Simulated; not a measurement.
# SnPbS2 (model structure): what the settings do to the optical spectrum, part 2 of 2

Aim: to see which settings the spectrum of SnPbS2 (model structure) depends on, and what each costs. The cell was made here by substitution or stacking, whether or not such a phase is known.

DFT, PBE, plane-wave PAW, default files, scalar-relativistic, independent-particle optical response without local fields.

So far. Step 4 (Coarser mesh, 4×4×1): The static polarisability hardly moves (6.446 to 6.442 Å), the least direct gap goes from 1.50 to 1.80 eV, the onset goes from 1.50 to 1.80 eV and the strongest peak stays at 3.19 eV, in 18 % of the base run's time. Step 6 (Functional PBEsol): The static polarisability goes from 6.45 to 6.86 Å, the least direct gap goes from 1.50 to 1.43 eV, the onset goes from 1.50 to 1.43 eV and the strongest peak goes from 3.19 to 3.13 eV, at about the same cost.

### Step 7. Functional LDA

The cell stays as it is, so only the potential changes with the functional.

This step: DFT, LDA, plane-wave PAW, default files, scalar-relativistic, independent-particle optical response without local fields.

The input, input.yaml:

```yaml
crystal:
  lattice:
    - [4.2815169519, 0.0, 0.0]
    - [0.0, 4.1709550374, 0.0]
    - [0.0, 0.0, 29.726413722]
  atoms:
    - { symbol: Pb, position: [0.0349715254, 0.0, 0.3664538512] }
    - { symbol: Sn, position: [0.5097715866, 0.5, 0.2713164415] }
    - { symbol: S, position: [0.0850927567, 0.0, 0.2769058243] }
    - { symbol: S, position: [0.5683641312, 0.5, 0.3586318693] }
  periodic: [true, true, false]
kpoints:
  mp_grid: { grid: [6, 7, 1] }
scf:
  occupations: { method: fixed }
hamiltonian:
  xc: lda
  pseudopotentials: { kind: paw }
output:
  optics:
    e_range: [0, 15]
    de: 0.05
    sigma: 0.15
    nscf_kmesh: { grid: [12, 12, 1] }
    bands: { spectra_wanted_up_to: 15 }
```

Command:

```sh
dft run input.yaml --threads 4 --pin off --max-ram 8192MiB --backend cpu --events-out ev --progress --plain --runs-dir out
```

Numbers of over 12 decimals in the logs are rounded to 6 here.

What it wrote:

```text
[...]
Crystal: 4 atoms, lattice volume = 530.855 Å³
Basis set: ecut = 420 eV, 10285 PW (Γ)
Bands: 24, of which v1, the nominal top of the filled ones, is band 20 counted from 1 (19 counted from 0)
[...]
k-points: 16 of 42 (time reversal used)
[...]
SCF 1 converged in 14 iterations: F = -19222.325625 eV  dr2 = 1.25e-12
[...]
SCF converged after 14 iterations
Free energy (F): -19222.325625 eV
[...]
Fermi energy:    -4.802355 eV
[...]
(head of the table of spectra)
# eps_inf(xx yy zz) = 4.006957 4.068281 2.334879
# eps_inf_bands = all
# eps_inf_summed_bands(xx yy zz) = 3.985927 4.047233 2.313821
# eps_inf_completed(xx yy zz) = 4.006957 4.068281 2.334879
# k_sum = mesh_cells
# eps2_relative_error = 0.0004
# eps_inf_relative_error = 0.0039
# f_sum_n_eff(xx yy zz) = 25.285761 25.282656 25.251604 of n_electrons = 40.000000
# f_sum_n_eff_momentum_only(xx yy zz) = 23.277426 23.276764 23.361546
# n_bands = 118
# n_bands_set_by = photon_energy
# valid_up_to_ev = 21.355600
# evaluated_top_ev = 45.500000
# all_electron_strengths = true
# band_completion = completed
# lanczos_steps = 6
# wanted_up_to_ev = 15.000000
# change_inside_cells = 0.0004 (estimated)
```

The job ended after 2.7 min (4 threads of Intel Xeon 6975P-C (Granite Rapids), shared host; peak memory 2.8 GiB).

Numbers from this step:

- static polarisability along x: 7.113 Å
- onset (0.5 % absorbance, or the direct gap if higher): 1.393 eV
- strongest absorbance peak: 3.087 eV
- peak absorbance: 22.74 %
- least direct gap on the mesh: 1.393 eV
- bands summed: 118
- spectra valid up to: 21.36 eV
- electrons in the f-sum: 25.29

The runs together, line E ∥ x. The absorbance of the free sheet, E ∥ x by photon energy; read off at these points:

```csv
photon energy (eV),base run (%),functional LDA (%)
1.00,0,3.2e-4
1.50,1.83,3.32
2.00,4.53,6.15
2.35,13.7,13.8
2.50,12.2,12.7
3.00,19.4,21.9
3.10,21.7,22.7
3.20,22.5,21.3
3.50,18.7,16.8
4.00,11.5,11.0
4.50,10.7,9.66
5.00,8.01,7.61
5.50,6.72,6.04
6.00,5.25,5.19
6.50,7.66,7.81
7.00,8.43,7.05
7.50,6.30,6.60
7.65,7.59,7.72
8.00,5.98,5.60
8.50,9.00,8.64
9.00,7.39,7.09
9.50,6.13,5.81
10.00,6.12,5.58
10.50,5.31,5.07
11.00,5.46,5.51
11.50,4.75,4.61
12.00,4.36,4.18
12.50,3.40,3.20
13.00,2.39,2.37
13.50,2.85,2.79
14.00,2.27,2.12
14.50,1.91,1.89
15.00,1.82,1.79
```

The static polarisability goes from 6.45 to 7.11 Å, the least direct gap goes from 1.50 to 1.39 eV, the onset goes from 1.50 to 1.39 eV and the strongest peak goes from 3.19 to 3.09 eV, at about the same cost.

### Step 8. Scissors of 0.8 eV

A scissors shift moves all empty bands up rigidly, as a cheap stand-in for the quasiparticle correction.

This step: DFT, PBE, plane-wave PAW, default files, scalar-relativistic, independent-particle optical response without local fields.

Changes to input.yaml since step 7:

```diff
@@ -16,3 +16,3 @@
 hamiltonian:
-  xc: lda
+  xc: pbe
   pseudopotentials: { kind: paw }
@@ -23,2 +23,3 @@
     sigma: 0.15
+    scissors: 0.8
     nscf_kmesh: { grid: [12, 12, 1] }
```

What it wrote:

```text
[...]
Crystal: 4 atoms, lattice volume = 530.855 Å³
Basis set: ecut = 420 eV, 10285 PW (Γ)
Bands: 24, of which v1, the nominal top of the filled ones, is band 20 counted from 1 (19 counted from 0)
[...]
k-points: 16 of 42 (time reversal used)
[...]
SCF 1 converged in 13 iterations: F = -19736.530621 eV  dr2 = 9.07e-13
[...]
SCF converged after 13 iterations
Free energy (F): -19736.530621 eV
[...]
Fermi energy:    -4.482430 eV
[...]
(head of the table of spectra)
# eps_inf(xx yy zz) = 3.168900 3.210273 2.126034
# eps_inf_bands = all
# eps_inf_summed_bands(xx yy zz) = 3.146826 3.188182 2.104044
# eps_inf_completed(xx yy zz) = 3.168900 3.210273 2.126034
# k_sum = mesh_cells
# eps2_relative_error = 0.0013
# eps_inf_relative_error = 0.0040
# f_sum_n_eff(xx yy zz) = 24.470338 24.469420 24.486384 of n_electrons = 40.000000
# f_sum_n_eff_momentum_only(xx yy zz) = 22.826734 22.838140 22.916978
# n_bands = 112
# n_bands_set_by = photon_energy
# valid_up_to_ev = 21.281992
# evaluated_top_ev = 45.150000
# all_electron_strengths = true
# band_completion = completed
# lanczos_steps = 6
# wanted_up_to_ev = 15.000000
# change_inside_cells = 0.0004 (estimated)
```

Wall time 2.1 min (4 threads); peak memory 2.7 GiB.

Numbers from this step:

```
static polarisability along x                         : 5.131 Å
onset (0.5 % absorbance, or the direct gap if higher) : 2.302 eV
strongest absorbance peak                             : 3.981 eV
peak absorbance                                       : 26.42 %
least direct gap on the mesh                          : 2.302 eV
bands summed                                          : 112
spectra valid up to                                   : 21.28 eV
program's estimate of the k-sum error in Im epsilon   : 0.13 %
electrons in the f-sum                                : 24.47
```

The runs together, line E ∥ x. Absorbance of the free sheet, E ∥ x against photon energy; read off at these points:

```
photon energy (eV)  base run (%)  scissors of 0.8 eV (%)
              1.00             0                       0
              1.50          1.83                       0
              2.00          4.53                  0.0114
              2.35          13.7                    3.82
              2.50          12.2                    5.94
              3.00          19.4                    11.6
              3.20          22.5                    17.4
              3.50          18.7                    15.9
              4.00          11.5                    26.4
              4.50          10.7                    18.5
              5.00          8.01                    13.3
              5.50          6.72                    11.0
              6.00          5.25                    8.91
              6.50          7.66                    6.61
              7.00          8.43                    6.42
              7.50          6.30                    8.84
              7.65          7.59                    9.21
              8.00          5.98                    6.13
              8.50          9.00                    8.21
              9.00          7.39                    8.51
              9.50          6.13                    9.09
             10.00          6.12                    7.63
             10.50          5.31                    7.57
             11.00          5.46                    5.61
             11.50          4.75                    6.15
             12.00          4.36                    5.74
             12.50          3.40                    4.70
             13.00          2.39                    4.33
             13.50          2.85                    3.18
             14.00          2.27                    2.63
             14.50          1.91                    2.35
             15.00          1.82                    2.32
```

The static polarisability goes from 6.45 to 5.13 Å, the least direct gap goes from 1.50 to 2.30 eV, the onset goes from 1.50 to 2.30 eV and the strongest peak goes from 3.19 to 3.98 eV, at about the same cost.

### Step 9. The ladder

Missteps, static runs and runs along another axis are left out of this table.

Times are for 4 threads of Intel Xeon 6975P-C (Granite Rapids), shared host. Results by setting:

| no. | run | static polarisability along x (Å) | onset (0.5 % absorbance, or the direct gap if higher) (eV) | strongest absorbance peak (eV) | time | memory (GiB) |
| --- | --- | --- | --- | --- | --- | --- |
| 1 | spectrum | 6.446 | 1.502 | 3.186 | 2.6 min | 2.8 |
| 2 | coarser mesh, 4×4×1 | 6.442 | 1.802 | 3.188 | 28 s | 2.0 |
| 3 | functional PBEsol | 6.861 | 1.427 | 3.132 | 2.3 min | 2.8 |
| 4 | functional LDA | 7.113 | 1.393 | 3.087 | 2.7 min | 2.8 |
| 5 | scissors of 0.8 eV | 5.131 | 2.302 | 3.981 | 2.1 min | 2.7 |

### Step 10. Results

| Item | Value |
| --- | --- |
| static polarisability along x | 6.45 Å |
| onset (0.5 % absorbance, or the direct gap if higher) | 1.50 eV |
| strongest absorbance peak | 3.19 eV |
| peak absorbance | 22.5 % |

In words: The static polarisability, missteps apart, moves most in “scissors of 0.8 eV” (-20 %), “functional LDA” (+10 %) and “functional PBEsol” (+6 %). It changes by under 1 % in “coarser mesh, 4×4×1”. Lines 0.15 eV wide carry a tail of absorption under the direct gap, past the threshold already at 1.39 eV. Across the runs of step 9 the static polarisability along x runs from 5.13 Å (scissors of 0.8 eV) to 7.11 Å (functional LDA), while the wall time spans a factor of 5.9. Excitons and phonon-assisted transitions are missing, and so are local fields; PBE gaps are as a rule too small, which pulls the onset down and the polarisability up, while the missing spin-orbit coupling works the other way with such heavy atoms. In the base run ε includes the program's bounded estimate of what the bands above those summed add. Spin-orbit coupling is left out although heavy atoms are present. In the base run the cell is 29.7 Å high, and the in-plane polarisability is (ε − 1) times that height over 4π; a run in another cell uses its own height.

[Logs are printed without paths, hosts, clocks, repeated set-up lines and the standing remarks that a program may print on its own settings, such as how far it seeks lower states.]

[Hosts, paths, dates, database ids (printed as entryN), source tags and the programs' standing remarks are cut or masked in the printed files.]
